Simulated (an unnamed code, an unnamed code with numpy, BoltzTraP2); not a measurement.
# Band extrema and thermoelectric coefficients of AlN, part 2 of 2

Wanted: the gap, valleys, effective masses and constant-relaxation-time transport of AlN.

unnamed code; DFT LDA, scalar-relativistic, plane waves, PAW.

So far, gap on the ground-state mesh (eV): step 2 (a first look on a coarse mesh) 4.29; step 3 (relaxing cell and atoms) 4.71; step 4 (relaxing cell and atoms, k-mesh 10×10×10, smearing width 0.02 eV) 4.71. The relaxed cell has a = 4.011 Å (conventional setting).

## 7. Curvature at the band edges

The curvature is taken from levels at small steps around each extremum, in 13 directions and at two step lengths.

File input.yaml:

```yaml
crystal:
  lattice:
    - [0.0, 2.0054623726, 2.0054623726]
    - [2.0054623726, 0.0, 2.0054623726]
    - [2.0054623726, 2.0054623726, 0.0]
  atoms:
    - { symbol: Al, position: [0.5, 0.5, 0.5] }
    - { symbol: "N", position: [0.0, 0.0, 0.0] }
kpoints:
  mp_grid: { grid: [10, 10, 10] }
hamiltonian:
  xc: lda
scf:
  occupations: { method: gaussian, width: 0.01 }
  n_extra_bands: 8
output:
  eigenvalues: true
  eigenstates:
    kpoints:
      - [0.0, -0.5, -0.5]
      - [0.0, -0.497446566, -0.497446566]
      - [0.002553434, -0.5, -0.497446566]
      - [0.002553434, -0.497446566, -0.5]
      - [0.00180555, -0.49819445, -0.496388899]
      - [-0.00180555, -0.49819445, -0.5]
      - [0.00180555, -0.496388899, -0.49819445]
      - [-0.00180555, -0.5, -0.49819445]
      [... 98 more points cut here ...]
checkpoint:
  read: start.run
  write: ck
  compress: false
  write_wavefunctions: false
  write_every: 100000
```

Command:

```
dft run input.yaml --threads 2 --pin off --max-ram 5120MiB --backend cpu --events-out ev --progress --plain --runs-dir out
```

Numbers of over 12 decimals in the logs are rounded to 6 here.

The log of the run:

```text
[...]
Crystal: 2 atoms, lattice volume = 16.131 Å³
Basis set: ecut = 420 eV, 331 PW (Γ)
Bands: 12, of which v1, the nominal top of the filled ones, is band 4 counted from 1 (3 counted from 0)
Symmetry: 48 space group operations
[...]
k-points: 47 of 1000
[...]
SCF iter   6: F=-889.662728 eV  HF=-889.662728 eV  |F-HF|=2.27e-13  |Δ(HF+E_count)|=  2.27e-13  Δρ=6.13e-10  dr2=1.26e-17  ethr=1.00e-12  ⟨swp⟩=1.1  Hψ=1376  notcnv=0
SCF 1 converged in 6 iterations: F = -889.662728 eV  dr2 = 1.26e-17
[...]
SCF converged after 6 iterations
Free energy (F): -889.662728 eV
[...]
Internal energy: -889.662728 eV  (E = F + TS)
E sigma→0 (E₀):  -889.662728 eV
Fermi energy:    13.636966 eV
[...]
--- Band table (eV; the first three rows and the last of 47) ---
  k-point 0: bands = [-6.3356, 11.2831, 11.2831, 11.2831, 17.3876, 23.3281, 23.3281, 23.3281, ... 4 higher]
  k-point 1: bands = [-6.1237, 10.2768, 11.1547, 11.1547, 17.9732, 22.4723, 23.6406, 23.6406, ... 4 higher]
  k-point 2: bands = [-5.5060, 8.1125, 10.8426, 10.8426, 18.5037, 22.0899, 23.8828, 23.8828, ... 4 higher]
  k-point 46: bands = [-1.7095, 4.8338, 6.1266, 7.3731, 18.9769, 20.5416, 23.3189, 24.2655, ... 4 higher]
```

Run time: 0.74 s. Hardware: 2 threads of Arm Neoverse V2, shared host; peak memory 0.23 GiB; 1.3 s of CPU time.

This step gave:

```
gap                             : 4.708 eV
least direct gap at the extrema : 6.104 eV
```

Principal masses from central differences at 0.008 and 0.03 1/Å; none where several bands meet, where no mass tensor could be fitted or where the gap at the point is too small for a parabola. Band extrema:

| band | point | k1 | k2 | k3 | valleys in the zone | degeneracy | E - E_VBM (eV) | direct gap there (eV) | m1 (m_e) | m2 (m_e) | m3 (m_e) | DOS mass of one valley (m_e) | conductivity mass (m_e) | non-parabolicity (1/eV) |
| --- | --- | --- | --- | --- | --- | --- | --- | --- | --- | --- | --- | --- | --- | --- |
| conduction | X | 0 | -0.5 | -0.5 | 3 | 1 | 4.708 | 7.577 | 0.341 | 0.341 | 0.588 | 0.409 | 0.397 | - |
| valence | Γ | 0 | 0 | 0 | 1 | 3 | 0 | 6.104 | - | - | - | - | - | - |

Cartesian directions of the cell. Directional masses, by row:

| band | point | branch from the edge | offset from the edge (eV) | m along 100 (m_e) | m along 010 (m_e) | m along 001 (m_e) | m along 110 (m_e) | m along 101 (m_e) | m along 011 (m_e) | m along 111 (m_e) |
| --- | --- | --- | --- | --- | --- | --- | --- | --- | --- | --- |
| conduction | X | 1 | 0 | 0.588 | 0.341 | 0.341 | 0.432 | 0.432 | 0.341 | 0.397 |
| valence | Γ | 1 | 0 | 0.901 | 0.901 | 0.901 | 5.73 | 5.73 | 5.73 | 2.06 |
| valence | Γ | 2 | 0 | 0.901 | 0.901 | 0.901 | 0.901 | 0.901 | 0.901 | 2.06 |
| valence | Γ | 3 | 0 | 0.353 | 0.353 | 0.353 | 0.265 | 0.265 | 0.265 | 0.245 |

The band alignment (eV, zero at the valence-band maximum):

|  | energy (eV) |
| --- | --- |
| conduction X | 4.71 |
| valence Γ | 0.00 |
| valence Γ | 0.00 |
| valence Γ | 0.00 |

The refined gap is 4.708 eV, within a few meV of the value on the ground-state mesh. The valence top is threefold here, which spin–orbit coupling would split.

## 8. Boltzmann transport at constant relaxation time

Boltzmann transport with one relaxation time: doping only moves the chemical potential, and τ drops out of the Seebeck and Hall coefficients.

This step: DFT LDA, scalar-relativistic, plane waves, PAW (unnamed code with numpy post-processing).

Numbers from this step:

* hole density-of-states mass at 300 K: 3.09 m_e, all valleys
* electron density-of-states mass at 300 K: 0.877 m_e, all valleys; rough where light
* gap used: 4.708 eV

Rigid bands, constant relaxation time; rows that the mesh does not resolve are left out; x, y and z agree. Transport, by row, the first 40 of 48 rows:

| T (K) | doping (cm^-3, + holes) | mu - E_VBM (eV) | S x (uV/K) | sigma/tau x (1/(Ω m s)) | kappa_e/tau x (W/(m K s)) | S² sigma/tau x (W/(m K² s)) | R_H, B along z (cm³/C) | Lorenz number (1e-8 V²/K²) | conductivity mass (m_e) | minority/majority carriers | mean S with tau ~ 1/DOS (uV/K) |
| --- | --- | --- | --- | --- | --- | --- | --- | --- | --- | --- | --- |
| 300 | -1.00e21 | 5.052 | -35.8 | 5.37e19 | 3.92e14 | 6.88e10 | -0.00478 | 2.43 | 0.525 | 1.90e-86 | -17 |
| 300 | -3.00e20 | 4.875 | -63.6 | 1.77e19 | 1.22e14 | 7.14e10 | -0.0185 | 2.31 | 0.479 | 5.70e-83 | -33.9 |
| 300 | -1.00e20 | 4.787 | -115.2 | 6.24e18 | 3.98e13 | 8.29e10 | -0.0585 | 2.12 | 0.451 | 5.30e-81 | -73.9 |
| 300 | -3.00e19 | 4.73 | -196.3 | 1.93e18 | 1.14e13 | 7.44e10 | -0.199 | 1.98 | 0.438 | 1.60e-79 | -147.4 |
| 300 | -1.00e19 | 4.693 | -282.9 | 6.51e17 | 3.74e12 | 5.21e10 | -0.598 | 1.91 | 0.433 | 2.00e-78 | -230.8 |
| 300 | -3.00e18 | 4.659 | -383.6 | 1.96e17 | 1.11e12 | 2.89e10 | -2 | 1.89 | 0.43 | 2.40e-77 | -330.1 |
| 300 | -1.00e18 | 4.63 | -477.4 | 6.56e16 | 3.70e11 | 1.49e10 | -5.99 | 1.88 | 0.43 | 2.30e-76 | -423.5 |
| 300 | -1.00e17 | 4.57 | -675.4 | 6.56e15 | 3.69e10 | 2.99e9 | -59.9 | 1.88 | 0.429 | 2.30e-74 | -621.3 |
| 300 | 1.00e17 | 0.1866 | 849.4 | 2.92e15 | 1.52e10 | 2.11e9 | 57.2 | 1.74 | 0.963 | 2.30e-74 | 804 |
| 300 | 1.00e18 | 0.127 | 651 | 2.93e16 | 1.53e11 | 1.24e10 | 5.72 | 1.74 | 0.963 | 2.30e-76 | 605.7 |
| 300 | 3.00e18 | 0.0985 | 556.4 | 8.78e16 | 4.58e11 | 2.72e10 | 1.91 | 1.74 | 0.963 | 2.50e-77 | 511.3 |
| 300 | 1.00e19 | 0.067 | 452.8 | 2.93e17 | 1.53e12 | 6.00e10 | 0.571 | 1.74 | 0.963 | 2.30e-78 | 408.5 |
| 300 | 3.00e19 | 0.0374 | 358.8 | 8.80e17 | 4.61e12 | 1.13e11 | 0.189 | 1.75 | 0.961 | 2.40e-79 | 316.3 |
| 300 | 1.00e20 | 0.0023 | 257.2 | 2.94e18 | 1.57e13 | 1.95e11 | 0.0561 | 1.78 | 0.958 | 1.80e-80 | 219.7 |
| 300 | 3.00e20 | -0.0374 | 168.3 | 8.84e18 | 4.99e13 | 2.50e11 | 0.0182 | 1.88 | 0.957 | 1.30e-81 | 137.9 |
| 300 | 1.00e21 | -0.1072 | 88.5 | 2.87e19 | 1.87e14 | 2.25e11 | 0.00524 | 2.17 | 0.981 | 2.70e-83 | 63.3 |
| 600 | -1.00e21 | 5.043 | -73.1 | 5.39e19 | 7.94e14 | 2.88e11 | -0.00478 | 2.46 | 0.523 | 1.80e-43 | -33.7 |
| 600 | -3.00e20 | 4.86 | -121.3 | 1.73e19 | 2.30e14 | 2.54e11 | -0.018 | 2.22 | 0.489 | 2.10e-41 | -73 |
| 600 | -1.00e20 | 4.758 | -192.3 | 6.01e18 | 7.40e13 | 2.22e11 | -0.0565 | 2.05 | 0.469 | 4.40e-40 | -137.2 |
| 600 | -3.00e19 | 4.678 | -286.1 | 1.84e18 | 2.17e13 | 1.50e11 | -0.192 | 1.97 | 0.46 | 7.00e-39 | -227.7 |
| 600 | -1.00e19 | 4.615 | -377.7 | 6.16e17 | 7.19e12 | 8.79e10 | -0.577 | 1.94 | 0.457 | 6.90e-38 | -318.1 |
| 600 | -3.00e18 | 4.551 | -480.3 | 1.85e17 | 2.15e12 | 4.27e10 | -1.93 | 1.93 | 0.456 | 8.00e-37 | -420.3 |
| 600 | -1.00e18 | 4.494 | -574.7 | 6.18e16 | 7.16e11 | 2.04e10 | -5.79 | 1.93 | 0.456 | 7.30e-36 | -514.5 |
| 600 | -1.00e17 | 4.375 | -773 | 6.18e15 | 7.16e10 | 3.69e9 | -57.9 | 1.93 | 0.456 | 7.30e-34 | -712.8 |
| 600 | 1.00e17 | 0.4297 | 931.5 | 2.88e15 | 3.06e10 | 2.50e9 | 53.7 | 1.77 | 0.977 | 7.30e-34 | 891.3 |
| 600 | 1.00e18 | 0.3107 | 733.1 | 2.88e16 | 3.06e11 | 1.55e10 | 5.37 | 1.77 | 0.977 | 7.30e-36 | 692.9 |
| 600 | 3.00e18 | 0.2538 | 638.4 | 8.65e16 | 9.19e11 | 3.53e10 | 1.79 | 1.77 | 0.977 | 8.10e-37 | 598.3 |
| 600 | 1.00e19 | 0.1912 | 534.8 | 2.88e17 | 3.07e12 | 8.25e10 | 0.537 | 1.77 | 0.977 | 7.20e-38 | 494.7 |
| 600 | 3.00e19 | 0.1336 | 440.4 | 8.65e17 | 9.22e12 | 1.68e11 | 0.179 | 1.78 | 0.977 | 7.90e-39 | 400.6 |
| 600 | 1.00e20 | 0.0683 | 337.6 | 2.88e18 | 3.10e13 | 3.28e11 | 0.0534 | 1.79 | 0.978 | 6.70e-40 | 298.6 |
| 600 | 3.00e20 | 0.0031 | 245.9 | 8.61e18 | 9.52e13 | 5.21e11 | 0.0177 | 1.84 | 0.982 | 6.30e-41 | 208.6 |
| 600 | 1.00e21 | -0.0884 | 153 | 2.83e19 | 3.36e14 | 6.62e11 | 0.00518 | 1.98 | 0.995 | 3.20e-42 | 119.3 |
| 900 | -1.00e21 | 5.026 | -109.2 | 5.42e19 | 1.20e15 | 6.47e11 | -0.00478 | 2.45 | 0.519 | 5.40e-29 | -54.7 |
| 900 | -3.00e20 | 4.832 | -170.9 | 1.70e19 | 3.48e14 | 4.96e11 | -0.0174 | 2.28 | 0.498 | 2.20e-27 | -109.6 |
| 900 | -1.00e20 | 4.711 | -249.5 | 5.81e18 | 1.13e14 | 3.62e11 | -0.0543 | 2.16 | 0.485 | 3.10e-26 | -184.6 |
| 900 | -3.00e19 | 4.604 | -346.9 | 1.76e18 | 3.34e13 | 2.12e11 | -0.184 | 2.1 | 0.479 | 4.20e-25 | -280.5 |
| 900 | -1.00e19 | 4.515 | -439.8 | 5.90e17 | 1.11e13 | 1.14e11 | -0.553 | 2.09 | 0.477 | 3.90e-24 | -372.8 |
| 900 | -3.00e18 | 4.42 | -542.8 | 1.77e17 | 3.32e12 | 5.23e10 | -1.85 | 2.08 | 0.477 | 4.50e-23 | -475.7 |
| 900 | -1.00e18 | 4.335 | -637.3 | 5.92e16 | 1.11e12 | 2.40e10 | -5.54 | 2.08 | 0.476 | 4.00e-22 | -570.1 |
| 900 | -1.00e17 | 4.156 | -835.7 | 5.92e15 | 1.11e11 | 4.13e9 | -55.4 | 2.08 | 0.476 | 4.00e-20 | -768.4 |

Mean of the diagonal. Seebeck coefficient against p-type doping:

| p-type doping (cm^-3) | 300 K (μV/K) | 600 K (μV/K) | 900 K (μV/K) |
| --- | --- | --- | --- |
| 1.0e17 | 849 | 932 | 982 |
| 1.0e18 | 651 | 733 | 784 |
| 3.0e18 | 556 | 638 | 689 |
| 1.0e19 | 453 | 535 | 585 |
| 3.0e19 | 359 | 440 | 491 |
| 1.0e20 | 257 | 338 | 388 |
| 3.0e20 | 168 | 246 | 295 |
| 1.0e21 | 88.5 | 153 | 198 |

The density of states by energy, zero at the valence-band maximum; read off at these points:

| energy (eV) | density of states (states/eV/cell) |
| --- | --- |
| -1.500 | 1.20 |
| -1.250 | 1.22 |
| -1.220 | 1.25 |
| -1.000 | 0.890 |
| -0.750 | 0.633 |
| -0.500 | 0.483 |
| -0.250 | 0.316 |
| 0.000 | 0.0410 |
| 0.250 | 0 |
| 0.500 | 0 |
| 0.750 | 0 |
| 1.000 | 0 |
| 1.250 | 0 |
| 1.500 | 0 |
| 1.750 | 0 |
| 2.000 | 0 |
| 2.250 | 0 |
| 2.500 | 0 |
| 2.750 | 0 |
| 3.000 | 0 |
| 3.250 | 0 |
| 3.500 | 0 |
| 3.750 | 0 |
| 4.000 | 0 |
| 4.250 | 0 |
| 4.500 | 0 |
| 4.750 | 0.0187 |
| 5.000 | 0.068 |
| 5.250 | 0.133 |
| 5.500 | 0.21 |
| 5.750 | 0.256 |
| 6.000 | 0.299 |

Settings: bands on 24×24×24 points, 2526 star functions (5 a point), sums on 120×120×120; no shift of the gap.

The thermal density-of-states mass of electrons, 0.88 mₑ, agrees with 0.85 mₑ from the curvature and the valley count.

## 9. BoltzTraP2

BoltzTraP2 reads the same dense bands, as an independent check.

This step: DFT LDA, scalar-relativistic, plane waves, PAW; rigid bands, constant relaxation time (BoltzTraP2 26.3.1).

Command:

```
btp2 -vv -n 2 interpolate -m 5 -e -0.16 -E 0.16 boltztrap.boltztrap
btp2 -vv -n 2 integrate interpolation.bt2 250:800:250
```

The log of the run:

```text
[... loader messages cut ...]
INFO    │ successfully loaded a VASP calculation
INFO    │ Fermi energy: 0.501149
INFO    │ Number of independent second-order linear response tensors: 1
INFO    │ Nvalence (before BANDANA) = 8.0
INFO    │ BANDANA output
INFO    │ 1 0.102576 0.414648 True
INFO    │ 2 0.193152 0.414648 True
INFO    │ 3 0.267496 0.414648 True
INFO    │ 4 0.587651 0.754981 True
INFO    │ 5 0.603957 0.857293 True
INFO    │ Nvalence (after BANDANA chops off low and high lying bands) = 6.0
INFO    │ there are 413 irreducible k points in the input
INFO    │ 2065 irreducible k points have been requested
INFO    │ 48 unique rotations
INFO    │ 99120 total k points in the sphere
INFO    │ 2389 irreducible k points have been generated
INFO    │ the interpolation took 1.39 s
INFO    │ about to save the results to <dir>
INFO    │ saving the results took 0.118 s
INFO    │ successfully loaded a BT2 calculation
INFO    │ Fermi energy: 0.501149
INFO    │ sucessfully loaded interpolation.bt2
INFO    │ rebuilding the bands took 0.888 s
INFO    │ computing the DOS took 0.583 s
INFO    │ smoothing the DOS took 0.00179 s
INFO    │ Temperatures: [250. 500. 750.]
INFO    │ Fermi level from DFT: 0.501149
INFO    │ Refined Fermi level: 0.501226
INFO    │ Intrinsic chemical potential for each T: [0.50122593 0.50122593 0.50122593]
INFO    │ Chemical potentials: [0.12477217 0.12516802 0.12556387 ... 0.834532   0.83492785 0.8353237 ]
INFO    │ computing the FD moments took 0.789 s
INFO    │ trace output file: interpolation.trace
INFO    │ conductivity/seebeck output file: interpolation.condtens
INFO    │ Hall coefficient output file: interpolation.halltens
INFO    │ JSON output file: interpolation.btj
```

The job ended after 7.8 s (2 threads; peak memory 0.62 GiB; 8.8 s of CPU time).

Resolved: 1.6 or more steps of the interpolation mesh to the thermal or Fermi wavevector, and some 400 points in the thermal shell; interpolated between the rows of .condtens and .halltens to the stated doping; x, y and z agree. Transport, by row:

| T (K) | doping (cm^-3, + holes) | mu - E_VBM (eV) | S x (uV/K) | sigma/tau x (1/(Ω m s)) | kappa_e/tau x (W/(m K s)) | R_H xyz, B along z (cm³/C) | resolved by the mesh |
| --- | --- | --- | --- | --- | --- | --- | --- |
| 250 | -1.00e21 | 5.052 | -18.5 | 5.34e19 | 3.31e14 | -0.00489 | no |
| 250 | -3.00e20 | 4.877 | -56 | 1.74e19 | 1.06e14 | -0.0187 | no |
| 250 | -1.00e20 | 4.788 | -97.4 | 6.01e18 | 3.49e13 | -0.0617 | no |
| 250 | -3.00e19 | 4.734 | -169.1 | 1.96e18 | 9.66e12 | -0.199 | no |
| 250 | -1.00e19 | 4.702 | -253.7 | 6.88e17 | 3.11e12 | -0.576 | no |
| 250 | -1.00e18 | 4.649 | -448.6 | 7.06e16 | 3.01e11 | -5.64 | no |
| 250 | 1.00e18 | 0.0997 | 627.4 | 2.96e16 | 1.30e11 | 5.7 | yes |
| 250 | 1.00e19 | 0.0495 | 429.4 | 2.96e17 | 1.31e12 | 0.569 | yes |
| 250 | 3.00e19 | 0.0245 | 335.7 | 8.90e17 | 3.95e12 | 0.189 | yes |
| 250 | 1.00e20 | -0.0058 | 235.1 | 2.97e18 | 1.35e13 | 0.0562 | yes |
| 250 | 3.00e20 | -0.0417 | 150.2 | 8.85e18 | 4.28e13 | 0.0184 | no |
| 250 | 1.00e21 | -0.1089 | 75.2 | 2.86e19 | 1.65e14 | 0.00534 | no |
| 500 | -1.00e21 | 5.047 | -60.8 | 5.38e19 | 6.61e14 | -0.0048 | yes |
| 500 | -3.00e20 | 4.866 | -103.5 | 1.74e19 | 1.93e14 | -0.0182 | no |
| 500 | -1.00e20 | 4.769 | -169.4 | 6.00e18 | 6.26e13 | -0.0583 | no |
| 500 | -3.00e19 | 4.697 | -258.9 | 1.85e18 | 1.84e13 | -0.197 | yes |
| 500 | -1.00e19 | 4.643 | -349 | 6.26e17 | 6.09e12 | -0.588 | yes |
| 500 | -1.00e18 | 4.542 | -545.3 | 6.31e16 | 6.04e11 | -5.87 | yes |
| 500 | 1.00e18 | 0.247 | 710.3 | 2.92e16 | 2.56e11 | 5.46 | yes |
| 500 | 1.00e19 | 0.1473 | 512.1 | 2.92e17 | 2.58e12 | 0.545 | yes |
| 500 | 3.00e19 | 0.0991 | 417.8 | 8.75e17 | 7.77e12 | 0.182 | yes |
| 500 | 1.00e20 | 0.044 | 315.4 | 2.91e18 | 2.62e13 | 0.0543 | yes |
| 500 | 3.00e20 | -0.0126 | 224.6 | 8.70e18 | 8.07e13 | 0.0179 | yes |
| 500 | 1.00e21 | -0.0961 | 134.6 | 2.86e19 | 2.87e14 | 0.00527 | yes |
| 750 | -1.00e21 | 5.035 | -91.9 | 5.41e19 | 9.97e14 | -0.00479 | yes |
| 750 | -3.00e20 | 4.847 | -147.3 | 1.70e19 | 2.87e14 | -0.0178 | yes |
| 750 | -1.00e20 | 4.736 | -222.4 | 5.86e18 | 9.30e13 | -0.056 | yes |
| 750 | -3.00e19 | 4.642 | -317.8 | 1.78e18 | 2.75e13 | -0.19 | yes |
| 750 | -1.00e19 | 4.567 | -409.8 | 5.99e17 | 9.14e12 | -0.571 | yes |
| 750 | -1.00e18 | 4.416 | -607 | 6.00e16 | 9.09e11 | -5.71 | yes |
| 750 | 1.00e18 | 0.4107 | 760.3 | 2.86e16 | 3.79e11 | 5.32 | yes |
| 750 | 1.00e19 | 0.2615 | 562.2 | 2.86e17 | 3.82e12 | 0.532 | yes |
| 750 | 3.00e19 | 0.1898 | 467.7 | 8.58e17 | 1.15e13 | 0.177 | yes |
| 750 | 1.00e20 | 0.1092 | 364.8 | 2.86e18 | 3.85e13 | 0.0531 | yes |
| 750 | 3.00e20 | 0.0306 | 272.5 | 8.55e18 | 1.17e14 | 0.0176 | yes |
| 750 | 1.00e21 | -0.0737 | 176.9 | 2.82e19 | 4.07e14 | 0.0052 | yes |

## 10. Outcome

```yaml
gap: 4.708 eV, indirect
valence_band_maximum: Γ
conduction_band_minimum: X
electron_masses_m: 0.341, 0.341, 0.588
electron_valleys: 3
hole_masses_along_100_from_the_top_branch_down_m: 0.901, 0.901, 0.353
hole_masses_along_111_from_the_top_branch_down_m: 2.06, 2.06, 0.245
seebeck_coefficient_at_300_k_n_type_1e19_cm_minus3_x_y_z: -283, -283, -283 µV/K
seebeck_coefficient_at_300_k_p_type_1e19_cm_minus3_x_y_z: 453, 453, 453 µV/K
```

In words: AlN has an indirect gap of 4.71 eV at this level, from Γ to X, with conductivity masses of 0.40 mₑ (from the curvature) for electrons and 0.96 mₑ (thermal average) for holes. The conduction valley is anisotropic: its heaviest mass is 1.7 times its lightest. The valence top is 3-fold degenerate, so holes have several branches whose masses depend on direction. At 1e20 cm⁻³ and 300 K the power factor over τ is larger for holes, by a factor of 2.4; equal relaxation times are assumed, which favours heavy bands. Between 1e17 and 1e18 cm⁻³ the Seebeck coefficient of holes falls by 198 µV/K, the (k/e) ln 10 = 198 µV/K a decade of a non-degenerate gas. Semilocal functionals usually give gaps that are too small, and light masses that are too light along with them. Without spin–orbit coupling the valence top is threefold; the coupling would split off one band and change the heavy-hole masses.

[Launcher and loader lines and one remark on files are left out of these logs.]

[Logs are printed without paths, hosts, clocks, repeated set-up lines and the standing remarks that a program may print on its own settings, such as how far it seeks lower states.]

[Hosts, paths, dates, database ids (printed as entryN), source tags and the programs' standing remarks are cut or masked in the printed files.]
